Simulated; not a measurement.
# Bands by layer and vacuum level of the (100) face of CsCl-type CaIn (slab Ca4In3), part 2 of 3

Aim: the bands that angle-resolved photoemission would see on the (100) face of CsCl-type CaIn (slab Ca4In3), and the vacuum level. Spin–orbit coupling is left out of the bands unless a step names it.

DFT, LDA, plane-wave PAW, default files, scalar-relativistic.

So far, work function, upper face (eV): step 3 (relaxing the atoms) 2.87.

## (4) Bands by layer

The main run: bands along the zone's path, each state's share in the top and middle regions, the DOS and the planar potential.

File input.yaml:

```yaml
crystal:
  lattice:
    - [3.84336532, 0.0, 0.0]
    - [0.0, 3.84336532, 0.0]
    - [0.0, 0.0, 24.53009596]
  atoms:
    - { symbol: Ca, position: [1.0, 1.0, 0.721648647] }
    - { symbol: In, position: [0.5, 0.5, 0.6545221922] }
    - { symbol: Ca, position: [1.0, 1.0, 0.578339794] }
    - { symbol: In, position: [0.5, 0.5, 0.5] }
    - { symbol: Ca, position: [1.0, 1.0, 0.421660206] }
    - { symbol: In, position: [0.5, 0.5, 0.3454778078] }
    - { symbol: Ca, position: [1.0, 1.0, 0.278351353] }
kpoints:
  mp_grid: { grid: [10, 10, 1] }
scf:
  occupations: { method: fermi_dirac, width: 0.05 }
  n_extra_bands: 12
hamiltonian:
  xc: lda
  pseudopotentials: { kind: paw }
output:
  forces: true
  write_potential: true
  volumetric_format: []
  efg: { contact_densities: true }
  dos:
    projected: true
    de: 0.05
    e_range: [-30, 12]
    method: { smearing: { sigma: 0.15, scheme: gaussian } }
  eigenstates:
    kpoints:
      - [0.5, 0.5, 0.0]
      - [0.475, 0.475, 0.0]
      - [0.45, 0.45, 0.0]
      - [0.425, 0.425, 0.0]
      - [0.4, 0.4, 0.0]
      - [0.375, 0.375, 0.0]
      # [... 40 more points ...]
      - [0.5, 0.42857143, 0.0]
      - [0.5, 0.46428571, 0.0]
    e_range: [-8.0, 4.0]
    unfold:
      supercell_matrix: [[1, 0, 0], [0, 1, 0], [0, 0, 1]]
      layers:
        axis: 3
        edges: [0.115287, 0.383569, 0.394782, 0.605218, 0.616431, 0.884713]
```

Started as:

```console
$ dft run input.yaml --threads 2 --pin off --max-ram 6144MiB --backend cpu --events-out ev --progress --plain --runs-dir out
```

Elapsed: 38 s, on 2 threads of Arm Neoverse V1, shared host; peak memory 0.9 GiB; 75 s of CPU time.

This step gave:

```
free energy                                    : -23464.4153 eV
energy at zero smearing                        : -23464.3995 eV
smearing term TS                               : 0.03165 eV
Fermi energy                                   : 3.382 eV
share of occupied states in no projected shell : 0.0175 of the occupied states in the window
DOS at the Fermi level                         : 3.853 states/eV/cell
work function, upper face                      : 2.852 eV
work function, lower face                      : 2.852 eV
```

A(k,E), total over k along the path and E. Zero: Fermi level.

Values in eV⁻¹, 12 rows by 16 columns, each cell a mean:
```
6.2 5.7 5.9 5.7 3.9 3.5 4.3 4.6 5.6 6.1 5.5 5.2 5.3 5.2 5.6 6.2
1.7 2.5 1.8 2.4 3.5 6.1 7.8 6.5 4.5 5.0 5.7 5.5 5.5 5.6 3.4 1.7
2.0 1.4 2.2 2.6 5.3 4.4 2.5 3.4 2.9 1.4 1.9 2.6 2.6 1.4 1.2 2.0
0.4 0.8 3.1 5.2 2.4 1.2 1.2 1.2 2.5 1.7 1.3 1.3 1.3 2.4 1.9 0.4
7.0 6.9 4.7 1.7 1.0 0.3 0.3 0.3 1.0 2.6 1.7 1.1 1.3 1.9 4.0 6.9
0.7 0.4 0.2 0.9 1.1 1.1 1.1 1.1 1.1 1.9 1.6 1.2 1.5 2.0 2.0 0.8
0.8 0.1 0.1 0.1 0.4 1.1 1.1 1.1 0.7 0.1 1.3 2.0 1.7 0.7 0.2 0.8
1.3 1.2 0.2 0.1 0.1 0.1 0.1 0.1 0.1 0.1 0.1 0.2 0.2 0.5 1.2 1.3
1.3 2.0 1.6 0.6 0.1 0.1 0.1 0.1 0.1 0.2 0.9 1.3 1.7 2.1 2.0 1.3
0.1 0.3 1.6 1.7 1.1 0.7 0.3 0.5 1.0 1.6 2.1 2.0 1.6 0.8 0.2 0.1
0.0 0.0 0.1 1.1 1.8 1.4 1.5 1.4 1.5 1.6 0.3 0.1 0.1 0.0 0.0 0.0
0.0 0.0 0.0 0.1 0.5 1.2 1.6 1.4 0.8 0.1 0.0 0.0 0.0 0.0 0.0 0.0
```
Columns: k along the path (Å⁻¹) from 0 to 2.79; rows upwards: E (eV) from -7.7 to 2.44.

A(k,E), top over k along the path and E. Zero: Fermi level.

Ten even steps from '0' (0.00 eV⁻¹) to '9' (3.09 eV⁻¹), each cell a mean:
```
986544331112222224565553233479
577788876555556776556677778975
222222344566665456766656797322
122210111367775333343345312221
221123236752225320023433200122
000011465101111332101111220000
000124632211111221121111134000
112576300000100021101111112521
898631011000000014210000001278
210000100221111211311111112422
000000001000110010120001221000
000000000110001100012222100000
110000000000100000001110000011
001000000000000000000000000100
221100000000000000000000011122
112211000000000000000111122211
000121100000000000112222211000
000012111000000011122111000000
000000121011111112100000000000
000000012210001221000000000000
000000000112221100000000000000
000000000000100000000000000000
```
Columns: k along the path (Å⁻¹) from 0 to 2.79; rows upwards: E (eV) from -7.7 to 2.44.

A(k,E), middle over k along the path and E. Zero: Fermi level.

Ten even steps from '_' (0.01 eV⁻¹) to '@' (4.14 eV⁻¹), each cell a mean:
```
------::::======::..::++++++++++++++==----::------++++------
__....::----------++++======++++++++++++++==++++##--::....__
______........::--==++##%%##==------====++++==::::==::..____
........________..==++==----==::......::......--....::......
..........::::::**==::____..::--..____..::::::::::____......
__________..--**--____________::--....__________..::________
______..::==++::......______..........____________..--..____
::--++**++==..__________________....____..::::::::::::++==::
@@@@##++==::______________________::::--__________..::==##@@
____________....__________________..::..::::::::::....::..__
______________....______________......____________....______
__________________....______....______....____..::__________
....__________________......____________..::....________....
____..________________________________________________..____
______..__________________________________________....______
::::::__....____________________________......::::....::::::
______::......______________________..::........::::..______
________....__......__________......__..::::::..____________
__________..::____......::::....____::..____________________
______________::..______________..::________________________
________________..::....__....::..__________________________
______________________..::....______________________________
```
Columns: k along the path (Å⁻¹) from 0 to 2.79; rows upwards: E (eV) from -7.7 to 2.44.

Peaks of A(k,E) at the labelled points: for each region the eleven nearest the zero at most, each over 6 % of that point's highest, and the highest may be left out; weight and spread sum the levels within three half widths or 0.3 eV, so near peaks share levels. Peaks of the spectral function, the first 40 of 87 rows:

| point | weight on | E (eV) | A (1/eV) | weight near the peak | rms spread of levels (eV) |
| --- | --- | --- | --- | --- | --- |
| M | total | -4.2 | 4.156 | 1 | 0 |
| M | total | -3.36 | 4.093 | 1 | 0 |
| M | total | -1.6 | 17.15 | 6 | 0.095 |
| M | total | -1.4 | 10.54 | 7 | 0.16 |
| M | total | -1.16 | 5.291 | 3 | 0.117 |
| M | total | 0.26 | 4.268 | 1 | 0 |
| M | total | 0.64 | 4.347 | 1 | 0 |
| M | total | 1.16 | 4.289 | 1 | 0 |
| M | total | 2.06 | 17.06 | 6 | 0.096 |
| M | total | 2.26 | 10.17 | 6 | 0.096 |
| M | top | -4.64 | 0.818 | 0.191 | 0 |
| M | top | -4.2 | 1.587 | 0.39 | 0 |
| M | top | -3.36 | 1.103 | 0.268 | 0 |
| M | top | -1.6 | 6.698 | 1.685 | 0.016 |
| M | top | -1.16 | 1.128 | 0.238 | 0.051 |
| M | top | 0.26 | 1.356 | 0.319 | 0 |
| M | top | 0.64 | 1.181 | 0.264 | 0 |
| M | top | 1.16 | 1.853 | 0.439 | 0 |
| M | top | 2.06 | 8.212 | 2.553 | 0.084 |
| M | top | 2.24 | 3.409 | 2.553 | 0.084 |
| M | middle | -4.64 | 2.3 | 0.569 | 0 |
| M | middle | -4.2 | 0.719 | 0.156 | 0 |
| M | middle | -3.36 | 1.847 | 0.455 | 0 |
| M | middle | -1.4 | 8.25 | 2.882 | 0.128 |
| M | middle | -1.16 | 2.832 | 2.47 | 0.1 |
| M | middle | 0.26 | 1.226 | 0.281 | 0 |
| M | middle | 0.64 | 1.801 | 0.431 | 0 |
| M | middle | 2.26 | 3.326 | 0.854 | 0.033 |
| Γ | total | -3.16 | 4.024 | 1 | 0 |
| Γ | total | -2.16 | 4.039 | 1 | 0 |
| Γ | total | -0.74 | 4.083 | 1 | 0 |
| Γ | total | 0.18 | 4.326 | 1 | 0 |
| Γ | total | 0.68 | 5.004 | 2 | 0.143 |
| Γ | total | 1 | 11.05 | 3 | 0.035 |
| Γ | total | 1.52 | 14.13 | 6 | 0.111 |
| Γ | total | 1.66 | 11.57 | 5 | 0.074 |
| Γ | total | 2.32 | 8.604 | 3 | 0.121 |
| Γ | top | -3.16 | 0.973 | 0.241 | 0 |
| Γ | top | -2.16 | 1.496 | 0.372 | 0 |
| Γ | top | -0.74 | 1.405 | 0.344 | 0 |

The DOS has structure finer than the step of the table below, so its rows give means over 1 eV, whole bins alone (the curve runs from -24.9 to 2.23 eV). Peaks (eV: height): total -22.9: 35.2, -22.2: 41.1, -14.3: 88.7, 1.7: 16.8; In 5p -1.4: 5.14, -0.6: 4.82, 0.2: 2.77, 1.7: 3.60; In 5s -5.4: 2.48, -1.4: 0.464, -0.6: 0.520, 0.3: 0.443; Ca 4s -6.5: 0.532, -1.4: 0.660, -0.6: 0.606, 0.9: 2.16; Ca 3d* 1.7: 12.0.

* holds the states left over by the projection beside any projected weight of its own. The DOS by E, zero at the Fermi level; means over each step; 7 of 8 lines; values in states/eV/cell:

| E (eV) | total | In 5p | In 5s | Ca 4s | Ca 3d* | Ca 4p | In 4d |
| --- | --- | --- | --- | --- | --- | --- | --- |
| -24 | 0 | 0 | 0 | 0 | 0 | 0 | 0 |
| -23 | 12.0 | 0.0733 | 0.0132 | 0.0109 | 0 | 0 | 0.00436 |
| -22 | 12.0 | 0.101 | 0.0136 | 0.0107 | 0 | 0 | 0.00524 |
| -21 | 0 | 0 | 0 | 0 | 0 | 0 | 0 |
| -20 | 0 | 0 | 0 | 0 | 0 | 0 | 0 |
| -19 | 0 | 0 | 0 | 0 | 0 | 0 | 0 |
| -18 | 0 | 0 | 0 | 0 | 0 | 0 | 0 |
| -17 | 0 | 0 | 0 | 0 | 0 | 0 | 0 |
| -16 | 0 | 0 | 0 | 0 | 0 | 0 | 0 |
| -15 | 0.773 | 3.0e-4 | 7.3e-5 | 7.7e-4 | 0 | 2.8e-4 | 0.771 |
| -14 | 29.2 | 0.0137 | 0.00377 | 0.0179 | 0 | 0.0102 | 29.2 |
| -13 | 0 | 0 | 0 | 0 | 0 | 0 | 0 |
| -12 | 0 | 0 | 0 | 0 | 0 | 0 | 0 |
| -11 | 0 | 0 | 0 | 0 | 0 | 0 | 0 |
| -10 | 0 | 0 | 0 | 0 | 0 | 0 | 0 |
| -9 | 0 | 0 | 0 | 0 | 0 | 0 | 0 |
| -8 | 0.00791 | 2.0e-4 | 0.00374 | 0.00395 | 0 | 2.5e-5 | 0 |
| -7 | 0.826 | 0.0678 | 0.432 | 0.317 | 0.00221 | 0.00669 | 2.8e-4 |
| -6 | 2.23 | 0.285 | 1.52 | 0.373 | 0.0220 | 0.0284 | 0.00243 |
| -5 | 2.41 | 0.345 | 1.89 | 0.0876 | 0.0613 | 0.0242 | 0.00287 |
| -4 | 0.509 | 0.0950 | 0.390 | 0.00322 | 0.0177 | 0.00242 | 2.2e-4 |
| -3 | 1.03 | 0.714 | 0.0552 | 0.223 | 0.0303 | 0.00712 | 0.00121 |
| -2 | 3.40 | 2.45 | 0.207 | 0.504 | 0.187 | 0.0422 | 0.00547 |
| -1 | 4.95 | 3.59 | 0.326 | 0.403 | 0.574 | 0.0492 | 0.00617 |
| 0 | 4.11 | 2.24 | 0.261 | 0.529 | 1.04 | 0.0230 | 0.00511 |
| 1 | 7.26 | 1.73 | 0.182 | 1.46 | 3.87 | 0.0131 | 0.00649 |

Simulated valence spectra by photon energy, shown to 13 eV, since a deeper line would dwarf them at some energies; the 100 % can be that line's tail at the edge; this run's widths, added to any smearing of the DOS itself: Gaussian 0.1 eV, Lorentzian 0.05 eV plus 0.05 an eV of depth. Table of intensity by binding energy, zero at the Fermi level; values in % of the maximum within 13 eV:

| binding energy (eV) | 21.2 eV | 40.8 eV | 60 eV | 1486.7 eV | 9251.7 eV |
| --- | --- | --- | --- | --- | --- |
| -1.0 | 0.661 | 1.17 | 0.879 | 1.11 | 1.02 |
| -0.5 | 1.43 | 1.65 | 1.08 | 1.35 | 1.52 |
| 0.0 | 36.8 | 23.9 | 9.24 | 7.12 | 15.4 |
| 0.5 | 86.5 | 48.0 | 17.8 | 21.0 | 53.4 |
| 1.0 | 50.5 | 23.7 | 8.87 | 15.4 | 36.6 |
| 1.5 | 69.4 | 29.6 | 11.0 | 24.2 | 60.4 |
| 2.0 | 33.6 | 13.6 | 5.46 | 14.3 | 33.6 |
| 2.5 | 19.4 | 7.97 | 3.54 | 9.51 | 21.4 |
| 3.0 | 9.48 | 4.62 | 2.46 | 5.91 | 12.3 |
| 3.5 | 2.84 | 2.96 | 2.06 | 4.43 | 11.8 |
| 4.0 | 2.60 | 3.50 | 2.46 | 6.29 | 21.1 |
| 4.5 | 4.82 | 5.68 | 3.66 | 12.3 | 48.9 |
| 5.0 | 7.47 | 8.40 | 5.21 | 21.0 | 89.5 |
| 5.5 | 7.18 | 8.53 | 5.53 | 23.3 | 98.2 |
| 6.0 | 5.08 | 7.02 | 4.89 | 18.2 | 71.5 |
| 6.5 | 3.24 | 5.74 | 4.35 | 12.6 | 43.4 |
| 7.0 | 1.79 | 5.01 | 4.13 | 9.02 | 25.1 |
| 7.5 | 0.681 | 4.58 | 4.13 | 6.13 | 10.2 |
| 8.0 | 0.283 | 4.87 | 4.57 | 5.50 | 4.84 |
| 8.5 | 0.180 | 5.60 | 5.33 | 6.03 | 3.82 |
| 9.0 | 0.132 | 6.62 | 6.36 | 6.98 | 3.64 |
| 9.5 | 0.103 | 8.00 | 7.74 | 8.33 | 3.85 |
| 10.0 | 0.0840 | 9.91 | 9.65 | 10.2 | 4.37 |
| 10.5 | 0.0702 | 12.6 | 12.4 | 13.0 | 5.25 |
| 11.0 | 0.0598 | 16.7 | 16.4 | 17.1 | 6.67 |
| 11.5 | - | 23.2 | 22.9 | 23.6 | 9.00 |
| 12.0 | - | 34.4 | 34.2 | 34.8 | 13.1 |
| 12.5 | - | 56.4 | 56.2 | 56.7 | 21.1 |

Maxima picked by a test of local sharpness, so broad peaks and shoulders can be missing; peaks within 0.45 eV of a curve's cut are left out. Valence peaks, by row:

| photon energy (eV) | binding energy (eV) | height (% of the maximum within 13 eV) | main shell | its share (%) |
| --- | --- | --- | --- | --- |
| 21.2 | 1.35 | 77.37 | In 5p | 60.22 |
| 21.2 | 0.6 | 100 | Ca 3d* | 55.43 |
| 21.2 | 0.1 | 56.48 | Ca 3d* | 67.14 |
| 40.8 | 22.75 | 134.6 | Ca 3p | 98.02 |
| 40.8 | 14.2 | 1070 | In 4d | 99.92 |
| 40.8 | 5.35 | 8.741 | In 5s | 32.1 |
| 40.8 | 1.35 | 33.66 | Ca 3d* | 70.81 |
| 40.8 | 0.6 | 54.8 | Ca 3d* | 82.69 |
| 40.8 | 0.1 | 35.79 | Ca 3d* | 86.61 |
| 60 | 22.75 | 26.62 | Ca 3p | 90.32 |
| 60 | 14.2 | 1075 | In 4d | 99.98 |
| 60 | 1.35 | 12.39 | Ca 3d* | 71.08 |
| 60 | 0.6 | 20.23 | Ca 3d* | 82.73 |
| 60 | 0.1 | 13.56 | Ca 3d* | 84.41 |
| 1487 | 22.5 | 180 | Ca 3p | 98.24 |
| 1487 | 14.25 | 1080 | In 4d | 99.88 |
| 1487 | 5.4 | 23.55 | In 5s | 79.29 |
| 1487 | 1.4 | 25.9 | In 5p | 70.98 |
| 1487 | 0.6 | 24.72 | In 5p | 68.45 |
| 9252 | 22.45 | 64.12 | Ca 3p | 96.35 |
| 9252 | 14.25 | 397.9 | In 4d | 99.77 |
| 9252 | 5.4 | 100 | In 5s | 94.11 |
| 9252 | 1.4 | 64.62 | In 5p | 62.76 |
| 9252 | 0.6 | 63.12 | In 5p | 59.12 |

The planar mean, electrostatic potential oscillates, so the rows of the table below give means over windows of 1.91 Å about each position, cut where the curve ends. Its maxima inside the range that stand out by 2 % of the span (Å: eV): 7.6: -3.85, 9.4: -1.99, 11.3: -1.70, 13.2: -1.70, 15.1: -1.99, 16.9: -3.85. Its minima: 6.8: -8.08, 8.4: -6.76, 10.4: -7.76, 12.3: -6.51, 14.2: -7.76, 16.1: -6.76, 17.7: -8.08.

From the Fermi level. The planar mean, electrostatic potential by z; means over each step:

| z (Å) | planar mean, electrostatic potential (eV) |
| --- | --- |
| 0.95 | 2.85 |
| 2.86 | 2.82 |
| 4.77 | 2.02 |
| 6.68 | -4.86 |
| 8.59 | -4.87 |
| 10.50 | -4.72 |
| 12.41 | -4.44 |
| 14.32 | -4.76 |
| 16.23 | -5.20 |
| 18.14 | -4.07 |
| 20.05 | 2.34 |
| 21.96 | 2.84 |
| 23.87 | 2.85 |

The spectra weight each projected shell by its atomic cross section (Dirac–Hartree–Slater) and angular factor, for linear light with the analyser at 30° from the polarisation. Broadening, on top of any smearing of the DOS itself: a Gaussian of 0.1 eV and a Lorentzian of 0.05 eV plus 0.05 times the binding energy (full widths), Fermi edge at 300 K. Each atom is damped by exp[−depth/(λ cos θ)], θ = 45° from the normal, λ from the universal curve. Curves are cut 10 eV under the photon energy, above any shell that the free atom's threshold puts out of reach, or at the lower edge of the window: 11.2 eV at 21.2 eV, 24.9 eV at 40.8 eV, 24.9 eV at 60 eV, 24.9 eV at 1486.7 eV and 24.9 eV at 9251.7 eV. A star in tables and legends marks shells that hold the states left over by the projection (1.8 % of the filled ones), a stand-in for orbitals that the files don't project on. Dipole terms alone, which is rough above 3 keV; no background, satellites or final-state effects.

How the area divides among the shells (%):

| shell | 21.2 eV | 40.8 eV | 60 eV | 1486.7 eV | 9251.7 eV |
| --- | --- | --- | --- | --- | --- |
| Ca 4s | 3.3 | 0.3 | 0.2 | 0.4 | 1.6 |
| Ca 3p | 0.0 | 16.4 | 3.6 | 21.6 | 14.5 |
| In 5s | 0.2 | 0.4 | 0.3 | 2.4 | 23.6 |
| In 5p | 53.6 | 0.7 | 0.1 | 1.9 | 8.1 |
| In 4d | 0.0 | 78.8 | 94.3 | 73.7 | 52.2 |
| Ca 3d* | 42.8 | 3.4 | 1.5 | 0.0 | 0.0 |

Cross sections used, in Mb an electron:

| shell | 21.2 eV | 40.8 eV | 60 eV | 1486.7 eV | 9251.7 eV |
| --- | --- | --- | --- | --- | --- |
| Ca 4s | 0.084 | 0.055 | 0.036 | 1.7e-4 | 2.2e-6 |
| Ca 3p | - | 0.31 | 0.17 | 0.0011 | 3.2e-6 |
| In 5s | 0.0079 | 0.041 | 0.042 | 5.0e-4 | 1.4e-5 |
| In 5p | 0.37 | 0.050 | 0.018 | 2.4e-4 | 3.4e-6 |
| In 4d | - | 2.9 | 3.0 | 0.0031 | 8.1e-6 |
| Ca 3d* | 3.3 | 1.6 | 0.77 | 3.2e-5 | 1.3e-8 |

Regions along c: top from 15.1 to 21.7 Å, middle from 9.7 to 14.8 Å.

States with weight above 0.08 nearest the zero at M of the zone, within the window kept, -7.4 to 2.5 eV (levels that the program groups as degenerate share a row):

| E (eV) | weight, total | weight, top | weight, middle |
| --- | --- | --- | --- |
| -1.60 | 2.00 | 0.83 | 0.21 |
| -1.60 | 2.00 | 0.84 | 0.20 |
| -1.40 | 2.00 | 0.01 | 1.97 |
| -1.15 | 1.00 | 0.23 | 0.50 |
| 0.25 | 1.00 | 0.32 | 0.28 |
| 0.64 | 1.00 | 0.26 | 0.43 |
| 1.17 | 1.00 | 0.44 | 0.09 |
| 2.06 | 2.00 | 0.99 | 0.01 |
| 2.06 | 2.00 | 0.99 | 0.01 |
| 2.26 | 1.00 | 0.31 | 0.36 |

States with weight above 0.08 nearest the zero at Γ of the zone, within the window kept, -7.4 to 2.5 eV (levels that the program groups as degenerate share a row):

| E (eV) | weight, total | weight, top | weight, middle |
| --- | --- | --- | --- |
| -0.75 | 1.00 | 0.34 | 0.30 |
| 0.18 | 1.00 | 0.39 | 0.17 |
| 0.69 | 1.00 | 0.43 | 0.10 |
| 0.97 | 1.00 | 0.37 | 0.23 |
| 1.01 | 1.00 | 0.45 | 0.10 |
| 1.06 | 1.00 | 0.27 | 0.41 |
| 1.35 | 1.00 | 0.16 | 0.65 |
| 1.51 | 2.00 | 0.58 | 0.73 |
| 1.55 | 1.00 | 0.09 | 0.76 |
| 1.67 | 2.00 | 0.81 | 0.27 |

States with weight above 0.08 nearest the zero at X of the zone, within the window kept, -7.4 to 2.5 eV (levels that the program groups as degenerate share a row):

| E (eV) | weight, total | weight, top | weight, middle |
| --- | --- | --- | --- |
| -1.05 | 1.00 | 0.20 | 0.56 |
| -0.27 | 1.00 | 0.38 | 0.18 |
| 0.41 | 1.00 | 0.31 | 0.34 |
| 0.47 | 1.00 | 0.35 | 0.28 |
| 0.87 | 1.00 | 0.42 | 0.13 |
| 1.20 | 1.00 | 0.42 | 0.12 |
| 1.51 | 1.00 | 0.20 | 0.56 |
| 1.52 | 1.00 | 0.29 | 0.41 |
| 1.56 | 1.00 | 0.25 | 0.47 |
| 1.67 | 1.00 | 0.28 | 0.36 |

The largest force component on a free atom is 0.072 eV/Å, so the geometry isn't quite at rest for these settings. At the Fermi level the DOS is 3.85 states/eV a cell.

[end of part 2 of 3]

[Logs are printed without paths, hosts, clocks, repeated set-up lines and the standing remarks that a program may print on its own settings, such as how far it seeks lower states.]

[Hosts, paths, dates, database ids (printed as entryN), source tags and the programs' standing remarks are cut or masked in the printed files.]

[Maps of the electrostatic potential energy from the program leave out the sawtooth potential of an applied field or a dipole correction, so their vacuum need not be flat; work functions include it.]
